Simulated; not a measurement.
Entries from a set of simulations; values are calculated unless marked as measured.

**How Mg3Te2 (model structure) absorbs and reflects light**

The structure is trigonal, space group R32 (No. 155). The conventional cell has a = 7.359 Å, b = 7.359 Å, c = 10.159 Å, α = 90.00°, β = 90.00°, γ = 120.00°. Nearest to Te lie 6 Mg at 2.94 to 3.04 Å. Nearest to Mg lie 4 Te at 2.94 to 3.04 Å. Farther neighbours and most contacts between anions are not listed.

```xyz
5
Lattice="3.6793 2.1242 3.3865 -3.6793 2.1242 3.3865 0.0000 -4.2484 3.3865" Properties=species:S:1:pos:R:3 pbc="T T T"
Te    0.0000    0.0000    7.4076
Te    0.0000    0.0000    2.7519
Mg   -1.9490    0.0000    5.0797
Mg    0.9745    1.6878    5.0797
Mg    0.9745   -1.6878    5.0797
```

| Item | Value |
| --- | --- |
| method | DFT, PBE, plane-wave PAW, default files, scalar-relativistic, independent-particle optical response without local fields (and 2 further levels or steps) |
| program | unnamed code |
| settings of one run | response mesh 6×6×6, line width 0.1 eV, carrier damping 0.1 eV, cutoff 420 eV, Fermi-Dirac occupations, smearing width 0.1 eV, geometry relaxed |
| cost | 3 runs, 6.6 min in all on 2 threads of Arm Neoverse V2, shared host (the runs of this entry) |
| notes | The structure was built from a prototype and need not be the compound’s stable phase. The program’s warnings: optics on partly filled bands. The Fermi-Dirac width of 0.1 eV acts as an electron temperature of 1200 K in the carriers’ term. In the base run ε includes the program’s bounded estimate of what the bands above those summed add. Along x the bare Drude plasma energy is 4.1 eV; Re ε first rises through zero at 2.26 eV, far lower, because interband transitions screen the carriers. Im ε is 3.9 there, so the loss peak at that energy is weak. Spin-orbit coupling is left out although heavy atoms are present. The cell grew by 45 % in the relaxation, which can come from the guessed start or, where layers or molecules are weakly bound, from the missing dispersion term; a larger cell lowers ε. |
| gap on the path | 0 eV |
| main peak of the optical conductivity above 1 eV, first axis | 5.00 eV |
| Drude plasma energy, first axis | 4.09 eV |
| centre of weight of the strongest loss peak in the window, first axis | 13.0 eV |

At this level (PBE, independent particles) Mg3Te2 is a metal with a Drude plasma energy of 4.1 eV along x, 4.1 eV along y and 4.5 eV along z; it reflects 28 % at 550 nm for E ∥ x. The cell grew by 45.2 % in volume.

[Logs are printed without paths, hosts, clocks, repeated set-up lines and the standing remarks that a program may print on its own settings, such as how far it seeks lower states.]

[Hosts, paths, dates, database ids (printed as entryN), source tags and the programs' standing remarks are cut or masked in the printed files.]
